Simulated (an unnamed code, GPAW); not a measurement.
# Accuracy in the optics of VO2 (model structure)

Aim: to see which settings the spectrum of VO2 (model structure) depends on. The cell was made here by substitution or stacking, whether or not such a phase is known. The cell is first relaxed with the unnamed code.

Method: DFT, revPBE, plane-wave PAW (GPAW data sets), scalar-relativistic, RPA, optical limit, in GPAW 26.7.0.

### 1. Starting point

The cell holds 3 atoms: 1 V and 2 O. Cell: a = 2.571 Å, b = 2.571 Å, c = 28.578 Å, α = 90.0°, β = 90.0°, γ = 120.0°. All S replaced by O in a single layer of VS2. Vacuum lies along c. The height across the vacuum is the one that the program set for its solve, not the one typed.

### 2. Relaxation

Spectra hang on bond lengths, so the cell is first brought to its minimum.

This step: DFT, revPBE, plane-wave PAW, default files, scalar-relativistic, relaxation (unnamed code).

Input file input.yaml:

```yaml
crystal:
  lattice:
    - [2.5713309476, -2.9e-09, 0.0]
    - [-1.2856654713, 2.2268379236, 0.0]
    - [0.0, 0.0, 18.96166474]
  atoms:
    - { symbol: V, position: [0.0, 0.0, 0.5], spin: 2.0 }
    - { symbol: O, position: [0.3333333333, 0.6666666667, 0.56299323] }
    - { symbol: O, position: [0.3333333333, 0.6666666667, 0.43700677] }
  periodic: [true, true, false]
magnetization:
  spin_polarized: true
kpoints:
  mp_grid: { grid: [10, 10, 1] }
scf:
  occupations: { method: fermi_dirac, width: 0.05 }
hamiltonian:
  xc: revpbe
output:
  forces: true
  stress: true
  write_density: true
  write_potential: true
  elf: true
  volumetric_format: npy
relax:
  f_tol: 0.02
  max_steps: 50
  cell: {}
```

On the command line:

```console
$ dft run input.yaml --threads 1 --pin off --max-ram 4096MiB --backend cpu --events-out ev --progress --plain --runs-dir out
```

Numbers of over 12 decimals in the logs are rounded to 6 here.

The program printed:

```text
[...]
cell:  # Å, volume = 188.1061 Å³
    - [2.756903, -3.102190073058316e-9, 0]
    - [-1.378452, 2.387548, 0]
    - [0, 0, 28.577826]
  atoms:
    - { symbol: V, position: [-4.934324553817781e-17, -2.4671622769088907e-17, 0.331755] }
    - { symbol: O, position: [0.333333, 0.666667, 0.371544] }
    - { symbol: O, position: [0.333333, 0.666667, 0.291966] }
[key lines of the parts left out:]
SCF converged after 6 iterations
Magnetization: 0.6430 μB (12.8215 up, 12.1785 down)
Free energy (F): -4054.329934 eV
Fermi energy:    -7.463599 eV
P = ½ c Tr σ = 0.0059 N/m
```

The job ended after 73 s (1 thread of Arm Neoverse V2, shared host; peak memory 0.44 GiB).

With the open boundary the program solves in a cell lengthened to 28.6 Å along the normal; volumes below are of that cell.

Step by step:

| step | energy less that of the first step (eV) | largest force component (eV/Å) | volume (Å³) |
| --- | --- | --- | --- |
| 1 | 0.0000 | 0.5619 | 163.63 |
| 2 | -0.4907 | 0.6610 | 179.98 |
| 3 | -0.5326 | 0.2855 | 184.66 |
| 4 | -0.5363 | 0.0117 | 186.12 |
| 5 | -0.5362 | 0.0002 | 186.24 |
| 6* | -0.5830 | 0.0070 | 186.24 |
| 7 | -0.5844 | 0.0009 | 187.91 |
| 8 | -0.5842 | 0.0002 | 188.11 |
| 9* | -0.5856 | 0.0001 | 188.11 |

Relaxation steps marked * repeat the geometry before them on a plane-wave basis chosen anew for their cell, so energy and pressure can jump there.

The run keeps the 12 symmetry operations that it works with, so distortions that break them were not tested.

| cell as run | before | after | change |
| --- | --- | --- | --- |
| a (Å) | 2.571 | 2.757 | +7.2 % |
| b (Å) | 2.571 | 2.757 | +7.2 % |

The atoms that moved most (Å, along periodic axes as changes of fractional coordinates times the final cell, across vacuum about the mean position):

| atom | dx | dy | dz | length |
| --- | --- | --- | --- | --- |
| O2 | 0.000 | 0.000 | -0.057 | 0.057 |
| O3 | 0.000 | 0.000 | 0.057 | 0.057 |

Final coordinates:

```
V O
1.0
     2.75690    0.00000    0.00000
    -1.37845    2.38755    0.00000
     0.00000    0.00000   28.57783
V O
1 2
Cartesian
  0.0000 0.0000 9.4808
  0.0000 1.5917 10.6179
  0.0000 1.5917 8.3437
```

The relaxation ends with a largest force component of 1.3e-4 eV/Å.

### 3. Ground state

First the ground state: is it a metal or has it a gap?

This step: DFT, revPBE, plane-wave PAW (GPAW data sets), scalar-relativistic, ground state (GPAW 26.7.0).

The cell differs from the one that the last finished run ended in (c 28.578 → 18.962 Å).

Input file gs.py:

```python
from ase import Atoms
from ase.dft.bandgap import bandgap
from gpaw import GPAW, PW, FermiDirac

atoms = Atoms(['V', 'O', 'O'],
              cell=[[2.756903341519, -0.000000003080, 0.000000000000],
                    [-1.378451668092, 2.387548331074, 0.000000000000],
                    [0.000000000000, 0.000000000000, 18.961664740000]],
              scaled_positions=[[1.000000000000, 1.000000000000, 0.500000000000],
                                [0.333333333333, 0.666666666667, 0.559967629200],
                                [0.333333333333, 0.666666666667, 0.440032370800]],
              pbc=[True, True, False])
atoms.set_initial_magnetic_moments([2.0, 0.0, 0.0])
atoms.calc = GPAW(mode=PW(450), xc='revPBE', kpts={'size': (9, 9, 1), 'gamma': True},
                  occupations=FermiDirac(0.05), maxiter=150, txt='gs.txt')
print('energy (eV)', atoms.get_potential_energy())
print('Fermi level (eV)', atoms.calc.get_fermi_level())
print('valence electrons', atoms.calc.get_number_of_electrons())
print('gap (eV)', bandgap(atoms.calc, output=None)[0])
print('direct gap (eV)', bandgap(atoms.calc, direct=True, output=None)[0])
print('moments', atoms.get_magnetic_moments().round(3).tolist())
atoms.calc.write('gs.gpw')
```

On the command line:

```console
$ OMP_NUM_THREADS=1 python gs.py
```

The program printed:

```text
__  _  _
 | _ |_)|_||  |
 |__||  | ||/\| - 26.7.0

Versions:
  Python: 3.12.14
  ASE:    3.29.0
  Numpy:  2.5.5
  Scipy:  1.18.1
  Libxc:  7.0.0

Input parameters:
  mode=PW(ecut=450.000000),
  kpts=MonkhorstPack(size=(9, 9, 1), gamma=True),
  maxiter=150,
  occupations=Occupations(name='fermi-dirac', width=0.05, fixmagmom=False),
  xc=XC(name='revPBE')

Diagonalizing LCAO Hamiltonian
Converting LCAO to pw mode

[...]
|          5 |       -22.104 |     1.000 |       -22.111 |     1.000 |
[...]
|         19 |         2.847 |     0.000 |         2.937 |     0.000 |
|         20 |         3.648 |     0.000 |         3.738 |     0.000 |

No gap
No difference between direct/indirect transitions
vacuum-level: 3.252  # V

--- standard output ---
energy (eV) -22.189773
Fermi level (eV) -4.201315
valence electrons 25.0
gap (eV) 0.0
direct gap (eV) 0.0
moments [0.64, -0.009, -0.009]
[key lines of the parts left out:]
Converged in 14 steps
Free energy:     -22.196842
dipole moment: (-4.322194, -5.306773, 0.000005)  # |e|*Ang
```

Read-outs, printed or worked out from the files:

```
energy       : -22.19 eV
Fermi energy : -4.201 eV
electrons    : 25
site moments : 0.64, -0.009, -0.009 μB
```

There are states at the Fermi level within the smearing, so the occupations stay smeared and the carriers get a Drude term.

### 4. Bands for the response

At the fixed density, many empty bands are solved on the mesh of the response, since the spectrum sums over them.

This step: DFT, revPBE, plane-wave PAW (GPAW data sets), scalar-relativistic, bands at fixed density (GPAW 26.7.0).

Input file nscf.py:

```python
from ase.dft.bandgap import bandgap
from gpaw import GPAW, FermiDirac

calc = GPAW('gs.gpw').fixed_density(kpts={'size': (32, 32, 1), 'gamma': True}, nbands=47, convergence={'bands': 41},
                                    occupations=FermiDirac(0.05), txt='nscf.txt')
print('gap (eV)', bandgap(calc, output=None)[0])
print('direct gap (eV)', bandgap(calc, direct=True, output=None)[0])
print('top band over the Fermi level (eV)', min(calc.get_eigenvalues(kpt=k)[40] for k in range(len(calc.get_ibz_k_points()))) - calc.get_fermi_level())
calc.write('full.gpw', mode='all')
```

On the command line:

```console
$ OMP_NUM_THREADS=1 python nscf.py
```

The program printed:

```text
Diagonalizing LCAO Hamiltonian
Converting LCAO to pw mode
convergence criteria:
- Maximum integral of absolute [eigenst]ate change: 4e-08 eV^2 / valence electron
maximum number of iterations: 150

SCF iterations
|iter     |      energy | eigst |  dens |  magmom |
|iter:   1||             | +3.35 |       |  +0.7178|
|iter:   2||             | +2.05 |       |  +0.7178|
|iter:   3||             | +1.21 |       |  +0.7178|
[...]
|iter:  14||             | -6.80 |       |  +0.7178|
|iter:  15||             | -7.33 |       |  +0.7178|
|iter:  16||             | -7.97c|       |  +0.7178|
SCF steps: 16
  __  _  _
 | _ |_)|_||  |
 |__||  | ||/\| - 26.7.0

Versions:
  Python: 3.12.14
  ASE:    3.29.0
  Numpy:  2.5.5
  Scipy:  1.18.1
  Libxc:  7.0.0

Input parameters:
  mode=PW(ecut=450.000000),
  convergence={'bands': 41},
  gpts=array([14, 14, 96]),
  kpts=MonkhorstPack(size=(32, 32, 1), gamma=True),
  maxiter=150,
  nbands=47,
  occupations=Occupations(name='fermi-dirac', width=0.05, fixmagmom=False),
  parallel={},
  xc=XC(name='revPBE')

--- standard output ---
gap (eV) 0.0
direct gap (eV) 0.0
top band over the Fermi level (eV) 20.729228
```

### 5. Dielectric function, RPA

Transitions between filled and empty bands, summed over the zone, give the optical response, so mesh, band count and broadening shape it.

The induced potential is part of this response.

This step: DFT, revPBE, plane-wave PAW (GPAW data sets), scalar-relativistic, RPA, optical limit (GPAW 26.7.0).

Input file df.py:

```python
from gpaw.response.df import DielectricFunction

df = DielectricFunction('full.gpw', frequencies={'type': 'nonlinear', 'domega0': 0.03, 'omega2': 8},
                        ecut=50,
                        eta=0.15,
                        nbands=41,
                        truncation='2D',
                        rate=0.2,
                        txt='df.txt')
for direction in ['x', 'z']:
    df.get_polarizability(xc='RPA', direction=direction, filename=f'df_{direction}.csv')
```

On the command line:

```console
$ OMP_NUM_THREADS=1 python df.py
```

The program printed:

```text
Using integrator: PointIntegrator
NonLinearFrequencyDescriptor(from 0.000 to 96.040 eV, 537 points)
Nonperiodic BCs:  [False False  True]
Using integrator: PointIntegrator
NonLinearFrequencyDescriptor(from 0.000 to 96.040 eV, 537 points)
Nonperiodic BCs:  [False False  True]
Using integrator: PointIntegrator

Calculating chi0 body with:
    Ground state adapter containing:
    Number of spins: 2
    Number of kpoints: 1024
    Number of irreducible kpoints: 102
    Number of completely occupied states: 12
    Number of partially occupied states: 13

[...]
Integral kind: spectral function wings

Calculating drude chi0 with:
    Number of frequency points:537
    Plasma frequency decay rate: 0.2 eV

    Ground state adapter containing:
    Number of spins: 2
    Number of kpoints: 1024
    Number of irreducible kpoints: 102
    Number of completely occupied states: 12
    Number of partially occupied states: 13

Symmetries of q_c:
    Direct symmetries (Uq -> q): 12
    Indirect symmetries (TUq -> q): 12
In total 24 allowed symmetries.

102 groups of equivalent kpoints. 90.0390625% reduction.

Integral kind: intraband
Plasma frequency:
[[1.21-0.j 0.  +0.j 0.  +0.j]
 [0.  +0.j 1.21-0.j 0.  +0.j]
 [0.  +0.j 0.  +0.j 0.  +0.j]]
```

This step gave:

| Quantity | Value |
| --- | --- |
| strongest absorbance peak | 5.846 eV |
| peak absorbance | 12.29 % |

The absorbance of the free sheet, E ∥ x has structure finer than the step of the table below, so its rows give means over 1 eV, whole bins alone (the curve runs from 0.619 to 19.9 eV). Peaks (eV: height): 2.5: 6.69, 5.9: 12.3.

Table of absorbance of the free sheet, E ∥ x by photon energy; means over each step:

| photon energy (eV) | absorbance of the free sheet, E ∥ x (%) |
| --- | --- |
| 2 | 4.42 |
| 3 | 4.20 |
| 4 | 4.88 |
| 5 | 8.34 |
| 6 | 11.7 |
| 7 | 9.75 |
| 8 | 5.00 |
| 9 | 2.17 |
| 10 | 1.51 |
| 11 | 2.49 |
| 12 | 2.98 |
| 13 | 3.33 |
| 14 | 3.48 |
| 15 | 2.53 |
| 16 | 2.60 |
| 17 | 2.85 |
| 18 | 3.81 |
| 19 | 5.49 |

### 6. Broadening, 0.5 eV

The broadening is typed; it stands in for lifetimes and for the finite mesh, and it sets peak heights.

Edit df.py of step 5 so:

```diff
@@ -4,3 +4,3 @@
                         ecut=50,
-                        eta=0.15,
+                        eta=0.5,
                         nbands=41,
@@ -9,3 +9,3 @@
                         txt='df.txt')
-for direction in ['x', 'z']:
+for direction in ['x']:
     df.get_polarizability(xc='RPA', direction=direction, filename=f'df_{direction}.csv')
```

On the command line:

```console
$ OMP_NUM_THREADS=1 python df.py
```

The program printed:

```text
Using integrator: PointIntegrator
NonLinearFrequencyDescriptor(from 0.000 to 96.040 eV, 537 points)
Nonperiodic BCs:  [False False  True]
Using integrator: PointIntegrator
NonLinearFrequencyDescriptor(from 0.000 to 96.040 eV, 537 points)
Nonperiodic BCs:  [False False  True]
Using integrator: PointIntegrator

Calculating chi0 body with:
    Ground state adapter containing:
    Number of spins: 2
    Number of kpoints: 1024
    Number of irreducible kpoints: 102
    Number of completely occupied states: 12
    Number of partially occupied states: 13

[...]
Integral kind: spectral function wings

Calculating drude chi0 with:
    Number of frequency points:537
    Plasma frequency decay rate: 0.2 eV

    Ground state adapter containing:
    Number of spins: 2
    Number of kpoints: 1024
    Number of irreducible kpoints: 102
    Number of completely occupied states: 12
    Number of partially occupied states: 13

Symmetries of q_c:
    Direct symmetries (Uq -> q): 12
    Indirect symmetries (TUq -> q): 12
In total 24 allowed symmetries.

102 groups of equivalent kpoints. 90.0390625% reduction.

Integral kind: intraband
Plasma frequency:
[[1.21-0.j 0.  +0.j 0.  +0.j]
 [0.  +0.j 1.21-0.j 0.  +0.j]
 [0.  +0.j 0.  +0.j 0.  +0.j]]
```

This step gave:

| Property | Result |
| --- | --- |
| strongest absorbance peak | 6.164 eV |
| peak absorbance | 10.25 % |

The runs together. Table of absorbance of the free sheet by photon energy; read off at these points:

| photon energy (eV) | base run (%) | broadening, 0.5 eV (%) |
| --- | --- | --- |
| 1.00 | 0.703 | 0.939 |
| 1.50 | 1.81 | 1.69 |
| 2.00 | 4.60 | 3.36 |
| 2.50 | 6.69 | 4.53 |
| 3.00 | 4.16 | 4.11 |
| 3.50 | 2.50 | 3.85 |
| 4.00 | 4.97 | 4.91 |
| 4.50 | 7.44 | 6.43 |
| 5.00 | 7.82 | 7.65 |
| 5.50 | 10.6 | 9.23 |
| 5.87 | 12.3 | 10.1 |
| 6.00 | 11.9 | 10.2 |
| 6.18 | 11.5 | 10.2 |
| 6.50 | 11.8 | 10.1 |
| 7.00 | 9.79 | 8.97 |
| 7.50 | 7.09 | 7.13 |
| 8.00 | 4.60 | 5.44 |
| 8.50 | 3.55 | 4.19 |
| 9.00 | 1.94 | 3.00 |
| 9.50 | 1.02 | 2.23 |
| 10.00 | 1.33 | 2.19 |
| 10.50 | 2.37 | 2.53 |
| 11.00 | 2.41 | 2.70 |
| 11.50 | 2.71 | 2.89 |
| 12.00 | 3.02 | 3.08 |
| 12.50 | 3.13 | 3.23 |
| 13.00 | 3.32 | 3.34 |
| 13.50 | 3.54 | 3.44 |
| 13.77 | 3.67 | 3.45 |
| 14.00 | 3.49 | 3.40 |
| 14.50 | 3.08 | 3.13 |
| 15.00 | 2.41 | 2.82 |
| 15.50 | 2.37 | 2.74 |
| 16.00 | 2.56 | 2.82 |
| 16.50 | 2.75 | 2.94 |
| 17.00 | 2.71 | 3.10 |
| 17.50 | 3.22 | 3.45 |
| 18.00 | 3.74 | 3.94 |
| 18.50 | 4.72 | 4.61 |
| 19.00 | 5.47 | 5.28 |
| 19.50 | 6.19 | 5.88 |

The strongest peak goes from 5.85 to 6.16 eV.

### 7. Local-field cutoff, 15 eV

The size of the dielectric matrix is changed.

Input file df.py:

```python
from gpaw.response.df import DielectricFunction

df = DielectricFunction('full.gpw', frequencies={'type': 'nonlinear', 'domega0': 0.03, 'omega2': 8},
                        ecut=15,
                        eta=0.15,
                        nbands=41,
                        truncation='2D',
                        rate=0.2,
                        txt='df.txt')
for direction in ['z']:
    df.get_polarizability(xc='RPA', direction=direction, filename=f'df_{direction}.csv')
```

On the command line:

```console
$ OMP_NUM_THREADS=1 python df.py
```

The program printed:

```text
Using integrator: PointIntegrator
NonLinearFrequencyDescriptor(from 0.000 to 96.040 eV, 537 points)
Nonperiodic BCs:  [False False  True]
Using integrator: PointIntegrator
NonLinearFrequencyDescriptor(from 0.000 to 96.040 eV, 537 points)
Nonperiodic BCs:  [False False  True]
Using integrator: PointIntegrator

Calculating chi0 body with:
    Ground state adapter containing:
    Number of spins: 2
    Number of kpoints: 1024
    Number of irreducible kpoints: 102
    Number of completely occupied states: 12
    Number of partially occupied states: 13

[...]
Integral kind: spectral function wings

Calculating drude chi0 with:
    Number of frequency points:537
    Plasma frequency decay rate: 0.2 eV

    Ground state adapter containing:
    Number of spins: 2
    Number of kpoints: 1024
    Number of irreducible kpoints: 102
    Number of completely occupied states: 12
    Number of partially occupied states: 13

Symmetries of q_c:
    Direct symmetries (Uq -> q): 12
    Indirect symmetries (TUq -> q): 12
In total 24 allowed symmetries.

102 groups of equivalent kpoints. 90.0390625% reduction.

Integral kind: intraband
Plasma frequency:
[[1.21-0.j 0.  +0.j 0.  +0.j]
 [0.  +0.j 1.21-0.j 0.  +0.j]
 [0.  +0.j 0.  +0.j 0.  +0.j]]
```

The local-field cutoff is low, so local fields may not be converged.

The runs together. Table of Im polarisability per area by photon energy; read off at these points:

| photon energy (eV) | base run (Å) | local-field cutoff, 15 eV (Å) |
| --- | --- | --- |
| 1.00 | 0.00236 | 0.00220 |
| 1.50 | 0.0165 | 0.0153 |
| 2.00 | 0.0142 | 0.0124 |
| 2.50 | 0.00587 | 0.00464 |
| 3.00 | 0.00651 | 0.00652 |
| 3.50 | 0.0150 | 0.0176 |
| 4.00 | 0.0178 | 0.0201 |
| 4.50 | 0.0158 | 0.0181 |
| 5.00 | 0.0103 | 0.0115 |
| 5.50 | 0.00651 | 0.00718 |
| 6.00 | 0.00874 | 0.00996 |
| 6.50 | 0.00880 | 0.0101 |
| 7.00 | 0.0131 | 0.0147 |
| 7.50 | 0.0426 | 0.0425 |
| 8.00 | 0.0310 | 0.0297 |
| 8.50 | 0.0300 | 0.0303 |
| 9.00 | 0.0309 | 0.0308 |
| 9.50 | 0.0427 | 0.0412 |
| 10.00 | 0.0450 | 0.0414 |
| 10.50 | 0.0408 | 0.0365 |
| 11.00 | 0.0498 | 0.0483 |
| 11.50 | 0.0784 | 0.0876 |
| 12.00 | 0.144 | 0.183 |
| 12.50 | 0.194 | 0.270 |
| 13.00 | 0.239 | 0.323 |
| 13.43 | 0.297 | 0.358 |
| 13.50 | 0.306 | 0.349 |
| 13.86 | 0.362 | 0.250 |
| 14.00 | 0.334 | 0.199 |
| 14.50 | 0.172 | 0.125 |
| 15.00 | 0.137 | 0.121 |
| 15.50 | 0.120 | 0.115 |
| 16.00 | 0.111 | 0.109 |
| 16.50 | 0.110 | 0.109 |
| 17.00 | 0.124 | 0.123 |
| 17.50 | 0.140 | 0.136 |
| 18.00 | 0.139 | 0.141 |
| 18.27 | 0.152 | 0.153 |
| 18.50 | 0.151 | 0.152 |
| 19.00 | 0.125 | 0.133 |
| 19.50 | 0.122 | 0.134 |

(Part 1 of 2 ends here.)

[Machine, clock and banner lines and Python warnings are left out of the logs.]

[Logs are printed without paths, hosts, clocks, repeated set-up lines and the standing remarks that a program may print on its own settings, such as how far it seeks lower states.]

[Hosts, paths, dates, database ids (printed as entryN), source tags and the programs' standing remarks are cut or masked in the printed files.]
